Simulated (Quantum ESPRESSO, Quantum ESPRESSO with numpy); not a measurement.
# Strain and the band edges of Ca2Pb, part 2 of 2

What does a small strain do to the gap and valleys of Ca2Pb? The cell was relaxed beforehand at this level; its volume lies 2.9 % under that of the starting entry.

Quantum ESPRESSO 7.5; DFT PBEsol, scalar-relativistic, plane waves, PseudoDojo stringent norm-conserving pseudopotentials.

So far. Step 10 (Ground state of the strained cell: along z, -1 %): The run ends at a pressure of 0.27 GPa.

**14. Ground state of the strained cell: shear along [111], -1 %**

The opposite sign, so that central differences cancel the even orders.

The cell differs from the one that the last finished run ended in (a 5.377 → 5.271 Å, b 5.377 → 5.271 Å, c 5.377 → 5.271 Å, α 58.7 → 61.3°, β 58.7 → 61.3°, γ 58.7 → 61.3°).

relax.in reads:

```
&CONTROL
  calculation   = 'relax'
  prefix        = 'x'
  outdir        = './tmp'
  pseudo_dir    = './pseudo'
  tprnfor       = .true.
  tstress       = .true.
  forc_conv_thr = 1.5d-04
  etot_conv_thr = 1.0d-06
  nstep         = 40
/
&SYSTEM
  ibrav       = 0
  nat         = 3
  ntyp        = 2
  ecutwfc     = 88.0
  occupations = 'fixed'
  nbnd        = 23
/
&ELECTRONS
  conv_thr         = 1.0d-10
  mixing_beta      = 0.7
  electron_maxstep = 100
/
&IONS
/
ATOMIC_SPECIES
 Ca     40.0780  Ca.upf
 Pb    207.2000  Pb.upf
CELL_PARAMETERS angstrom
    -0.075283869    3.726551517    3.726551517
     3.726551517   -0.075283869    3.726551517
     3.726551517    3.726551517   -0.075283869
ATOMIC_POSITIONS crystal
 Ca     0.750000000   0.750000000   0.750000000
 Ca     0.250000000   0.250000000   0.250000000
 Pb     0.000000000   0.000000000   0.000000000
K_POINTS automatic
 4 4 4 0 0 0
```

Run with:

```console
OMP_NUM_THREADS=1 mpirun -n 4 pw.x -nk 4 -in relax.in > relax.out
```

Elapsed: 81 s, on 4 MPI ranks of Arm Neoverse V2, shared host; peak memory 0.22 GiB; 5.4 min of CPU time.

The relaxation ends 0.5 meV an atom lower, with a largest force of 2.5e-5 eV/Å.

**15. Strained cell: shear along [111], -1 %**

bands.in reads:

```
&CONTROL
  verbosity = 'high'
  calculation   = 'bands'
  prefix        = 'x'
  outdir        = './tmp'
  pseudo_dir    = './pseudo'
/
&SYSTEM
  nbnd = 28
  ibrav       = 0
  nat         = 3
  ntyp        = 2
  ecutwfc     = 88.0
  occupations = 'fixed'
/
&ELECTRONS
  diago_full_acc = .true.
  diago_thr_init = 1.0d-9
  conv_thr         = 1.0d-10
  mixing_beta      = 0.7
  electron_maxstep = 100
/
ATOMIC_SPECIES
 Ca     40.0780  Ca.upf
 Pb    207.2000  Pb.upf
CELL_PARAMETERS angstrom
    -0.075283869    3.726551517    3.726551517
     3.726551517   -0.075283869    3.726551517
     3.726551517    3.726551517   -0.075283869
ATOMIC_POSITIONS crystal
 Ca     0.748615126   0.748615126   0.748615126
 Ca     0.251384874   0.251384874   0.251384874
 Pb     0.000000000   0.000000000   0.000000000
K_POINTS crystal
 8
   0.000000000  0.500000000  0.500000000 1
   0.500000000  0.000000000  0.500000000 1
   0.500000000  0.500000000  0.000000000 1
   0.000000000  0.000000000  0.000000000 1
   0.000000000  0.500000000  0.000000000 1
   0.500000000  0.000000000  0.000000000 1
   0.000000000  0.000000000  0.500000000 1
   0.500000000  0.500000000  0.500000000 1
```

Run with:

```console
OMP_NUM_THREADS=1 mpirun -n 4 pw.x -nk 4 -in bands.in > bands.out
```

The job ended after 6.4 s (4 MPI ranks; peak memory 0.22 GiB; 25 s of CPU time).

From the highest filled level of the list; bands 1 to 21 are filled. Levels at the listed points:

```csv
k1,k2,k3,band 19 (eV),band 20 (eV),band 21 (eV),band 22 (eV),band 23 (eV),band 24 (eV)
0,0.5,0.5,-2.082,-0.169,-0.0446,0.5588,1.535,2.253
0.5,0,0.5,-2.082,-0.169,-0.0446,0.5588,1.535,2.253
0.5,0.5,0,-2.082,-0.169,-0.0446,0.5588,1.535,2.253
0,0,0,-0.3172,-0.3172,-0.2003,0.9472,1.847,1.847
0,0.5,0,-2.102,-0.0565,0,2.172,2.231,2.383
0.5,0,0,-2.102,-0.0565,0,2.172,2.231,2.383
0,0,0.5,-2.102,-0.0565,0,2.172,2.231,2.383
0.5,0.5,0.5,-2.01,-0.107,-0.107,2.139,2.207,2.207
```

**16. Deformation potentials**

Levels of different cells share no zero. Differences between bands need none; single edges are taken against the potential at the nuclei and a deep semicore band.

This step: DFT PBEsol, scalar-relativistic, plane waves, PseudoDojo stringent norm-conserving pseudopotentials (Quantum ESPRESSO with numpy post-processing).

Numbers from this step:

```
bulk modulus                            : 30.8 GPa
conduction volume potential             : 0.68 eV, from the deepest semicore band
valence volume potential                : 0.33 eV, from the deepest semicore band
C11                                     : 63.4 GPa
C12                                     : 14.4 GPa
C44                                     : 18.4 GPa
Ξu of the X valleys                     : -1.387 eV, Herring-Vogt Xi_u of that conduction valley
effective acoustic potentials           : 1.16 eV, electrons, as the scattering model takes them: the volume part, with a shear part where a uniaxial potential or b and d were obtained; below cubic symmetry the r.m.s. over the strain directions that were run, each counted once
volume deformation potential of the gap : 0.35 eV, dE_gap/dlnV
pressure coefficient of the gap         : -11.4 meV/GPa
```

Central differences at +-0.01; hydro per unit volume strain; trig: xy = yz = xz; mean over a degenerate set; potential at the nuclei: smooth potential under a Gaussian of 0.2 Å, mean over atoms; neither reference gives absolute potentials. Deformation, by row:

```csv
strain,band,point,kx (Å⁻¹),ky (Å⁻¹),kz (Å⁻¹),"dE/d(strain), from the electrostatic potential at the nuclei (eV)",the same from the deepest semicore band (eV),lowest branch less the mean (eV),highest branch less the mean (eV)
hydro,conduction,X,-0.835,0,0,2.936,0.68,-,-
hydro,conduction,Γ,0,0,0,-1.157,-3.413,-,-
hydro,valence,L,-0.417,0.417,-0.417,2.586,0.33,0,0
zz,conduction,X,-0.835,0,0,3.398,1.139,-,-
zz,conduction,X,0,0,-0.835,2.011,-0.248,-,-
zz,conduction,Γ,0,0,0,-1.155,-3.414,-,-
zz,valence,L,-0.417,0.417,-0.417,2.585,0.326,-2.116,2.116
trig,conduction,X,-0.835,0,0,-0.002,0.016,-,-
trig,conduction,Γ,0,0,0,-0.047,-0.029,-,-
trig,valence,L,-0.417,0.417,-0.417,-1.909,-1.892,-2.919,2.919
trig,valence,L,-0.417,-0.417,-0.417,5.629,5.646,0,0
```

One per cent more volume, by uniform scaling, moves the gap of 0.62 eV by +4 meV.

**17. What came out**

| Quantity | Value |
| --- | --- |
| bulk modulus | 30.8 GPa |
| conduction volume potential | 0.68 eV, from the deepest semicore band |
| valence volume potential | 0.33 eV, from the deepest semicore band |
| C11 | 63.4 GPa |
| C12 | 14.4 GPa |
| C44 | 18.4 GPa |
| Ξu of the X valleys | -1.387 eV, Herring-Vogt Xi_u of that conduction valley |
| effective acoustic potentials | 1.16 eV, electrons, as the scattering model takes them: the volume part, with a shear part where a uniaxial potential or b and d were obtained; below cubic symmetry the r.m.s. over the strain directions that were run, each counted once |
| volume deformation potential of the gap | 0.35 eV, dE_gap/dlnV |
| pressure coefficient of the gap | -11.4 meV/GPa |

**Reading.** The gap changes by 0.35 eV per unit of uniform volume strain, and by -11 meV per GPa of hydrostatic pressure. Uniform shrinking of the cell narrows the gap. A stretch along a cube axis splits the equivalent conduction valleys, which repopulates them and changes the conductivity mass. Differences between bands need no reference. Shifts of a single edge depend on the reference, and neither one used here is absolute. Spin–orbit coupling is left out, which can shift and split bands of the heavier elements.

[Launcher and loader lines and one remark on files are left out of these logs.]

[Logs are printed without paths, hosts, clocks, repeated set-up lines and the standing remarks that a program may print on its own settings, such as how far it seeks lower states.]

[Hosts, paths, dates, database ids (printed as entryN), source tags and the programs' standing remarks are cut or masked in the printed files.]
